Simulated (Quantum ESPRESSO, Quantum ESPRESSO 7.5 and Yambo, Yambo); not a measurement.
# Quasiparticle gap of MoS2 (2H monolayer) in Yambo

Aim: the G0W0 gap of MoS2 (2H monolayer) on PBE, step by step.

Method: PBE and many-body steps on it, plane waves, in Quantum ESPRESSO 7.5 and Yambo 5.3.0.

**The experiments to reproduce.**

- Gap 1.895 eV: optical gap, neutral A exciton PL peak; photoluminescence; 4 K; monolayer (pristine CVD-grown monolayer) (“Sulfur Vacancy Related Optical Transitions in Graded Alloys of MoxW1-xS2 Monolayers”, 2023, arxiv:2308.14990).

- Gap 2.161 ± 0.003 eV: free-particle direct gap at K; magneto-absorption of Rydberg excitons; 4 K; monolayer (exfoliated monolayer encapsulated in hBN, sample 1) (“Revealing exciton masses and dielectric properties of monolayer semiconductors with high magnetic fields”, 2019, pmc:6744484).

- Gap 1.7 eV: STS gap over single and lateral double sulfur vacancies; scanning tunnelling spectroscopy; 4.3 K; monolayer on graphite (“Probing the Relationship between Defects and Enhanced Mobility in MoS2 Monolayers Grown by Mo Foil”, 2024, arxiv:2405.17373).

- Gap 2.44 eV: quasiparticle gap onset from absorbance critical point analysis; optical absorbance, critical point analysis; 300 K; monolayer (exfoliated monolayer on SiO2/Si) on SiO2 (“Impact of intrinsic and extrinsic imperfections on the electronic and optical properties of MoS2”, 2019, arxiv:1905.01242).

- Gap 1.85 eV: direct optical (excitonic) gap at K from absorption onset; UV-vis absorption; monolayer (CVD-grown monolayer) (“All‐Inorganic Perovskite Quantum Dot‐Monolayer MoS2 Mixed‐Dimensional van der Waals Heterostructure for Ultrasensitive Photodetector”, 2018, pmc:6299711).

This is a selection; 32 further reports are not listed.

### 1. Set-up

The cell holds 3 atoms: 1 Mo and 2 S. Its edges and angles: a = 3.468 Å, b = 3.468 Å, c = 16.000 Å, α = 90.0°, β = 90.0°, γ = 120.0°. It derives from  ([{'formula': 'MoS2', 'spacegroup': 194, 'source': 'prototype of the bulk crystal'}]). Vacuum lies along c.

The start is a generated structure, not a measured one.

### 2. Relaxation

This step: Quantum ESPRESSO 7.5; DFT, PBE, plane waves, norm-conserving pseudopotentials.

Gaps follow bond lengths, so the structure is brought to rest first.

Contents of pw.in:

```
&control
  calculation = 'vc-relax'
  prefix = 'x'
  outdir = 'o'
  pseudo_dir = 'pseudo'
  forc_conv_thr = 4e-4
  nstep = 60
/
&system
  ibrav = 0
  nat = 3
  ntyp = 2
  ecutwfc = 92.0
  nbnd = 18
  force_symmorphic = .true.
  occupations = 'smearing'
  smearing = 'fd'
  degauss = 0.002
/
&electrons
  conv_thr = 1e-9
  electron_maxstep = 80
  mixing_beta = 0.5
/
&ions
/
&cell
  press_conv_thr = 0.3
  cell_dofree = '2Dxy'
/
ATOMIC_SPECIES
  Mo 95.95 Mo.upf
  S 32.06 S.upf
CELL_PARAMETERS angstrom
  3.4681845800 -0.0000000000 0.0000000000
  -1.7340922900 3.0035359513 0.0000000000
  0.0000000000 0.0000000000 16.0000000000
ATOMIC_POSITIONS crystal
  Mo 0.3333333333 0.6666666667 0.5000000000
  S 0.6666666667 0.3333333333 0.6058205925
  S 0.6666666667 0.3333333333 0.3941794075
K_POINTS automatic
  9 9 1 0 0 0
```

The run is started by

```bash
$ OMP_NUM_THREADS=1 mpirun -n 16 pw.x -nk 8 -in pw.in > pw.out
```

What it wrote:

```text
Program PWSCF v.7.5 starts

     This program is part of the open-source Quantum ESPRESSO suite
     for quantum simulation of materials; please cite
         "P. Giannozzi et al., J. Phys.:Condens. Matter 21 395502 (2009);
         "P. Giannozzi et al., J. Phys.:Condens. Matter 29 465901 (2017);
         "P. Giannozzi et al., J. Chem. Phys. 152 154105 (2020);
     in publications or presentations arising from this work. More details at
     Message from routine setup:
     using ibrav=0 with symmetry is DISCOURAGED, use correct ibrav instead

     bravais-lattice index     =            0
     lattice parameter (alat)  =       6.5539  a.u.
     unit-cell volume          =    1124.7387 (a.u.)^3
     number of atoms/cell      =            3
     number of atomic types    =            2
     number of electrons       =        26.00
     number of Kohn-Sham states=           18
     kinetic-energy cutoff     =      92.0000  Ry
     charge density cutoff     =     368.0000  Ry
     scf convergence threshold =      1.0E-09
     mixing beta               =       0.5000
     number of iterations used =            8  plain     mixing
     energy convergence thresh.=      1.0E-04
     force convergence thresh. =      4.0E-04
     press convergence thresh. =      3.0E-01
     Exchange-correlation= PBE
                           (   1   4   3   4   0   0   0)
     nstep                     =           60

     celldm(1)=   6.553919  celldm(2)=   0.000000  celldm(3)=   0.000000
     celldm(4)=   0.000000  celldm(5)=   0.000000  celldm(6)=   0.000000

     crystal axes: (cart. coord. in units of alat)
               a(1) = (   1.000000  -0.000000   0.000000 )
               a(2) = (  -0.500000   0.866025   0.000000 )
               a(3) = (   0.000000   0.000000   4.613365 )

     reciprocal axes: (cart. coord. in units 2 pi/alat)
               b(1) = (  1.000000  0.577350 -0.000000 )
               b(2) = (  0.000000  1.154701 -0.000000 )
               b(3) = ( -0.000000 -0.000000  0.216762 )
     Pseudo is Norm-conserving + core correction, Zval = 14.0
     Generated using ONCVPSP code by D. R. Hamann
     Using radial grid of 1640 points,  6 beta functions with:
     Pseudo is Norm-conserving + core correction, Zval =  6.0
     Generated using ONCVPSP code by D. R. Hamann
     Using radial grid of 1146 points,  6 beta functions with:
     Mo               14.00    95.95000     Mo( 1.00)
     S                 6.00    32.06000     S ( 1.00)

     12 Sym. Ops. (no inversion) found

   Cartesian axes

     site n.     atom                  positions (alat units)
         1        Mo     tau(   1) = (  -0.0000000   0.5773503   2.3066823  )
         2        S      tau(   2) = (   0.5000000   0.2886751   2.7948713  )
[...]
Mo               14.00    95.95000     Mo( 1.00)
     S                 6.00    32.06000     S ( 1.00)

     12 Sym. Ops. (no inversion) found

   Cartesian axes

     site n.     atom                  positions (alat units)
         1        Mo     tau(   1) = (  -0.0000000   0.5302396   2.3066823  )
         2        S      tau(   2) = (   0.4592009   0.2651198   2.7573521  )
         3        S      tau(   3) = (   0.4592009   0.2651198   1.8560125  )

     number of k points=    12  Fermi-Dirac smearing, width (Ry)=  0.0020
                       cart. coord. in units 2pi/alat
[...]
k(   11) = (   0.2419662   0.5587970   0.0000000), wk =   0.2962963
        k(   12) = (   0.3629493   0.6286467   0.0000000), wk =   0.0493827

     Dense  grid:   113177 G-vectors     FFT dimensions: (  40,  40, 192)

     Initial potential from superposition of free atoms

     starting charge      25.9985, renormalised to      26.0000
     Starting wfcs are   18 randomized atomic wfcs

     per-process dynamical memory:    50.6 Mb

     Self-consistent Calculation

[...]
total energy              =    -184.89996696 Ry
[...]
iteration # 14     ecut=    92.00 Ry     beta= 0.50

     total energy              =    -184.89996696 Ry
     estimated scf accuracy    <          1.4E-11 Ry

     iteration # 15     ecut=    92.00 Ry     beta= 0.50

     End of self-consistent calculation

          k = 0.0000 0.0000 0.0000 ( 14055 PWs)   bands (ev):

[...]
3.3178   5.9096

          k =-0.0000 0.2794 0.0000 ( 14094 PWs)   bands (ev):

   -60.6089 -34.7305 -34.7086 -34.5898 -13.1442 -12.2365  -4.7375  -3.4269
    -3.0738  -2.0740  -1.6672  -0.9530  -0.3026   2.4360   2.6939   3.0131
     3.8954   6.5863

          k =-0.0000 0.4191 0.0000 ( 14156 PWs)   bands (ev):

     [... further k-points ...]

     the Fermi energy is     1.2197 ev

!    total energy              =    -184.89996696 Ry
     estimated scf accuracy    <          6.9E-13 Ry
     smearing contrib. (-TS)   =      -0.00000000 Ry
     internal energy E=F+TS    =    -184.89996696 Ry

     The total energy is F=E-TS. E is the sum of the following terms:
     one-electron contribution =    -790.89309425 Ry
     hartree contribution      =     396.98482813 Ry
     xc contribution           =     -33.33668856 Ry
     ewald contribution        =     242.34498772 Ry

     convergence has been achieved in  15 iterations

     Forces acting on atoms (cartesian axes, Ry/au):

[...]
atom    2 type  2   force =     0.00000000    0.00000000   -0.00006184
     atom    3 type  2   force =     0.00000000    0.00000000    0.00006184

     Total force =     0.000087     Total SCF correction =     0.000002

     Computing stress (Cartesian axis) and pressure

          total   stress  (Ry/bohr**3)                   (kbar)     P=       -0.07
[...]
0.00000000  -0.00000041   0.00000000            0.00       -0.06        0.00
  -0.00000000   0.00000000  -0.00000055           -0.00        0.00       -0.08

     XML data file, charge density, pseudopotentials, collected wavefunctions

=------------------------------------------------------------------------------=
   JOB DONE.
=------------------------------------------------------------------------------=
```

Run time: 90 s. Hardware: 16 MPI ranks of AMD EPYC 7R43, shared host; peak memory 1.7 GiB.

Step by step:

```csv
step,energy less that of the first step (eV),largest force (eV/Å),volume (Å³)
1,0.0000,2.7235,166.67
2,-0.4961,2.0475,162.01
3,-0.9145,1.0716,156.35
4,-1.1520,0.5985,148.05
5,-1.1743,0.5323,146.73
6,-1.1965,0.4129,145.29
7,-1.2193,0.2388,143.14
8,-1.2297,0.0062,140.49
9,-1.2297,0.0017,140.58
10,-1.2293,0.0016,140.58
```

```csv
cell as run,before,after,change
a (Å),3.468,3.185,-8.2 %
b (Å),3.468,3.185,-8.2 %
```

The atoms that moved most (Å, along periodic axes as changes of fractional coordinates times the final cell, across vacuum about the mean position):

```csv
atom,dx,dy,dz,length
S2,0.000,0.000,-0.130,0.130
S3,0.000,0.000,0.130,0.130
```

The relaxed structure:

```
CELL_PARAMETERS angstrom
3.18519 0.00000 0.00000
-1.59259 2.75845 0.00000
0.00000 0.00000 16.00000
ATOMIC_POSITIONS crystal
Mo 0.33333 0.66667 0.50000
S 0.66667 0.33333 0.59769
S 0.66667 0.33333 0.40231
```

### 3. Ground state

The ground-state density comes first.

Contents of pw.in:

```
&control
  calculation = 'scf'
  prefix = 'x'
  outdir = 'o'
  pseudo_dir = 'pseudo'
  tprnfor = .true.
  tstress = .true.
/
&system
  ibrav = 0
  nat = 3
  ntyp = 2
  ecutwfc = 72.0
  nbnd = 18
  force_symmorphic = .true.
/
&electrons
  conv_thr = 1e-10
  electron_maxstep = 80
  mixing_beta = 0.5
/
ATOMIC_SPECIES
  Mo 95.95 Mo.upf
  S 32.06 S.upf
CELL_PARAMETERS angstrom
  3.1851871550 -0.0000000002 0.0000000000
  -1.5925935773 2.7584529921 0.0000000000
  0.0000000000 0.0000000000 16.0000000000
ATOMIC_POSITIONS crystal
  Mo 0.3333333333 0.6666666667 0.5000000000
  S 0.6666666667 0.3333333333 0.5976878830
  S 0.6666666667 0.3333333333 0.4023121170
K_POINTS automatic
  12 12 1 0 0 0
```

What it wrote:

```text
[banner, memory and clock lines left out]
Program PWSCF v.7.5 starts

     Message from routine setup:
     using ibrav=0 with symmetry is DISCOURAGED, use correct ibrav instead

     bravais-lattice index     =            0
     lattice parameter (alat)  =       6.0191  a.u.
     unit-cell volume          =     948.6743 (a.u.)^3
     number of atoms/cell      =            3
     number of atomic types    =            2
     number of electrons       =        26.00
     number of Kohn-Sham states=           18
     kinetic-energy cutoff     =      72.0000  Ry
     charge density cutoff     =     288.0000  Ry
     scf convergence threshold =      1.0E-10
     mixing beta               =       0.5000
     number of iterations used =            8  plain     mixing
     Exchange-correlation= PBE
                           (   1   4   3   4   0   0   0)

     celldm(1)=   6.019131  celldm(2)=   0.000000  celldm(3)=   0.000000
     celldm(4)=   0.000000  celldm(5)=   0.000000  celldm(6)=   0.000000

     crystal axes: (cart. coord. in units of alat)
               a(1) = (   1.000000  -0.000000   0.000000 )
               a(2) = (  -0.500000   0.866025   0.000000 )
               a(3) = (   0.000000   0.000000   5.023253 )

     reciprocal axes: (cart. coord. in units 2 pi/alat)
               b(1) = (  1.000000  0.577350 -0.000000 )
               b(2) = (  0.000000  1.154701 -0.000000 )
               b(3) = ( -0.000000 -0.000000  0.199074 )
     Pseudo is Norm-conserving + core correction, Zval = 14.0
     Generated using ONCVPSP code by D. R. Hamann
     Using radial grid of 1640 points,  6 beta functions with:
     Pseudo is Norm-conserving + core correction, Zval =  6.0
     Generated using ONCVPSP code by D. R. Hamann
     Using radial grid of 1146 points,  6 beta functions with:
     Mo               14.00    95.95000     Mo( 1.00)
     S                 6.00    32.06000     S ( 1.00)

     12 Sym. Ops. (no inversion) found

   Cartesian axes

     site n.     atom                  positions (alat units)
         1        Mo     tau(   1) = (  -0.0000000   0.5773503   2.5116264  )
         2        S      tau(   2) = (   0.5000000   0.2886751   3.0023373  )
         3        S      tau(   3) = (   0.5000000   0.2886751   2.0209154  )

     number of k points=    19
                       cart. coord. in units 2pi/alat
        k(    1) = (   0.0000000   0.0000000   0.0000000), wk =   0.0138889
        k(    2) = (   0.0000000   0.0962250   0.0000000), wk =   0.0833333
        k(    3) = (   0.0000000   0.1924501   0.0000000), wk =   0.0833333
        k(    4) = (   0.0000000   0.2886751   0.0000000), wk =   0.0833333
        k(    5) = (   0.0000000   0.3849002   0.0000000), wk =   0.0833333
        k(    6) = (   0.0000000   0.4811252   0.0000000), wk =   0.0833333
        k(    7) = (  -0.0000000  -0.5773503   0.0000000), wk =   0.0416667
        k(    8) = (   0.0833333   0.1443376   0.0000000), wk =   0.0833333
        k(    9) = (   0.0833333   0.2405626   0.0000000), wk =   0.1666667
        k(   10) = (   0.0833333   0.3367877   0.0000000), wk =   0.1666667
     [... 7 further rows ...]
        k(   18) = (   0.2500000   0.5292377   0.0000000), wk =   0.1666667
        k(   19) = (   0.3333333   0.5773503   0.0000000), wk =   0.0277778

     Dense  grid:    78259 G-vectors     FFT dimensions: (  36,  36, 180)

     Initial potential from superposition of free atoms

     starting charge      25.9985, renormalised to      26.0000
     Starting wfcs are   18 randomized atomic wfcs

     per-process dynamical memory:    33.0 Mb

     Self-consistent Calculation

     iteration #  1     ecut=    72.00 Ry     beta= 0.50

     total energy              =    -184.69636666 Ry
     estimated scf accuracy    <       0.45731923 Ry

     iteration #  2     ecut=    72.00 Ry     beta= 0.50

     total energy              =    -184.63463233 Ry
     estimated scf accuracy    <       1.82232641 Ry

     iteration #  3     ecut=    72.00 Ry     beta= 0.50

     total energy              =    -184.89606146 Ry
     estimated scf accuracy    <       0.02993425 Ry

     iteration #  4     ecut=    72.00 Ry     beta= 0.50

     total energy              =    -184.89932921 Ry
     estimated scf accuracy    <       0.00150666 Ry

     iteration #  5     ecut=    72.00 Ry     beta= 0.50

     total energy              =    -184.89966054 Ry
     estimated scf accuracy    <       0.00010880 Ry

     iteration #  6     ecut=    72.00 Ry     beta= 0.50

     total energy              =    -184.89967235 Ry
     estimated scf accuracy    <       0.00000418 Ry

     iteration #  7     ecut=    72.00 Ry     beta= 0.50

     total energy              =    -184.89967387 Ry
     estimated scf accuracy    <       0.00000287 Ry

     iteration #  8     ecut=    72.00 Ry     beta= 0.50

     total energy              =    -184.89967439 Ry
     estimated scf accuracy    <       0.00000020 Ry

     iteration #  9     ecut=    72.00 Ry     beta= 0.50

     total energy              =    -184.89967440 Ry
     estimated scf accuracy    <       0.00000006 Ry

     iteration # 10     ecut=    72.00 Ry     beta= 0.50

     total energy              =    -184.89967440 Ry
     estimated scf accuracy    <          4.8E-09 Ry

     iteration # 11     ecut=    72.00 Ry     beta= 0.50

     total energy              =    -184.89967440 Ry
     estimated scf accuracy    <          4.4E-10 Ry

     iteration # 12     ecut=    72.00 Ry     beta= 0.50

     End of self-consistent calculation

          k = 0.0000 0.0000 0.0000 (  9735 PWs)   bands (ev):

   -60.6249 -34.7609 -34.5546 -34.5546 -13.8097 -12.5096  -5.3276  -2.3418
    -2.3418  -1.4985  -1.2395  -1.2395   0.2653   3.0177   3.0177   3.2627
     3.2627   5.6114

          k = 0.0000 0.0962 0.0000 (  9746 PWs)   bands (ev):

   -60.6225 -34.7560 -34.5799 -34.5604 -13.7079 -12.4677  -5.2111  -2.5693
    -2.2353  -1.9914  -1.4018  -0.9034   0.2130   2.8848   2.9881   3.1479
     3.1959   5.7914

          k = 0.0000 0.1925 0.0000 (  9742 PWs)   bands (ev):

   -60.6157 -34.7426 -34.6484 -34.5761 -13.4186 -12.3487  -4.9179  -3.0920
    -2.6360  -1.9382  -1.7845  -0.8120  -0.0215   2.5605   2.8317   2.8806
     3.6046   6.2089

          k = 0.0000 0.2887 0.0000 (  9784 PWs)   bands (ev):

     [... further k-points ...]

     highest occupied, lowest unoccupied level (ev):     0.2653    1.9227

!    total energy              =    -184.89967440 Ry
     estimated scf accuracy    <          1.5E-11 Ry

     The total energy is the sum of the following terms:
     one-electron contribution =    -790.89230294 Ry
     hartree contribution      =     396.98428238 Ry
     xc contribution           =     -33.33664148 Ry
     ewald contribution        =     242.34498764 Ry

     convergence has been achieved in  12 iterations

     Forces acting on atoms (cartesian axes, Ry/au):

     atom    1 type  1   force =     0.00000000    0.00000000    0.00000000
     atom    2 type  2   force =    -0.00000000   -0.00000000   -0.00007055
     atom    3 type  2   force =     0.00000000    0.00000000    0.00007055

     Total force =     0.000100     Total SCF correction =     0.000010

     Computing stress (Cartesian axis) and pressure

          total   stress  (Ry/bohr**3)                   (kbar)     P=       -0.69
  -0.00000460   0.00000000  -0.00000000           -0.68        0.00       -0.00
   0.00000000  -0.00000460  -0.00000000            0.00       -0.68       -0.00
   0.00000000  -0.00000000  -0.00000489            0.00       -0.00       -0.72

     XML data file, charge density, pseudopotentials, collected wavefunctions
```

The job ended after 8.5 s (16 MPI ranks; peak memory 1.3 GiB; 2.2 min of CPU time).

Numbers from this step:

* total energy: -2515.6882 eV
* gap: 1.657 eV
* k of the valence top: 0, 0, 0
* k of the conduction bottom: 0.3333, 0.3333, 0
* least direct gap: 1.676 eV
* pressure: -0.06900 GPa

The gap is indirect, with the least direct gap 0.018 eV higher.

[end of part 1 of 3]

[Paths, hosts, dates, memory and timing lines, banners, echoed tables and standing remarks are left out of the program output.]

[Logs are printed without paths, hosts, clocks, repeated set-up lines and the standing remarks that a program may print on its own settings, such as how far it seeks lower states.]

[Runs of the session that timed out or met a known fault of the program may be left out.]

[Hosts, paths, dates, database ids (printed as entryN), source tags and the programs' standing remarks are cut or masked in the printed files.]
